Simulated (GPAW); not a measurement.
An input for GPAW 26.7.0 (SnTe (Fm-3m)):

```python
import json
import numpy as np
from gpaw.mpi import world
from gpaw.response.g0w0 import G0W0

gw = G0W0('full.gpw',
    filename='gw',
    kpts=[0, 7],
    bands=(8, 12),
    ecut=90,
    nbands=121,
    integrate_gamma='WS',
    ppa=True,
    xc='rALDA',
    fxc_mode='GWG')
gw.calculate()
res = {mode: {k: v for k, v in r.items() if k != 'sigma_eskwn'}
       for mode, r in gw.all_results.items()}

if world.rank == 0:
    with open('result.json', 'w') as f:
        json.dump(res, f, default=lambda x: x.tolist())
```

The database entry behind the starting cell differs from later determinations by our own check (about 0.3 % short), so it need not match the best structure at ambient conditions.

```sh
mpirun -n 4 gpaw python run.py
```

The stored states that it reads are on a 4×4×4 mesh. Symmetry: Fm-3m, No. 225, cubic system. Conventional cell: a = 6.302 Å, b = 6.302 Å, c = 6.302 Å, α = 90.00°, β = 90.00°, γ = 90.00°. Nearest to Sn lie 6 Te at 3.15 Å. Nearest to Te lie 6 Sn at 3.15 Å. Farther neighbours and most contacts between anions are not listed.

Question: How long will it take on 4 MPI ranks of Intel Xeon Platinum 8259CL at 2.50GHz (Skylake/Cascade Lake), shared host, and how much memory?

It took 2.8 min; on shared hardware allow 82 s to 5.5 min. Peak host memory was 3.0 GiB.

The screening grows as filled bands × empty bands × pairs of k points, times the square of the screening basis for the matrix.

[Paths, hosts, dates, memory and timing lines, banners, echoed tables and standing remarks are left out of the program output.]

[Logs are printed without paths, hosts, clocks, repeated set-up lines and the standing remarks that a program may print on its own settings, such as how far it seeks lower states.]

[Runs of the session that timed out or met a known fault of the program may be left out.]

[Hosts, paths, dates, database ids (printed as entryN), source tags and the programs' standing remarks are cut or masked in the printed files.]
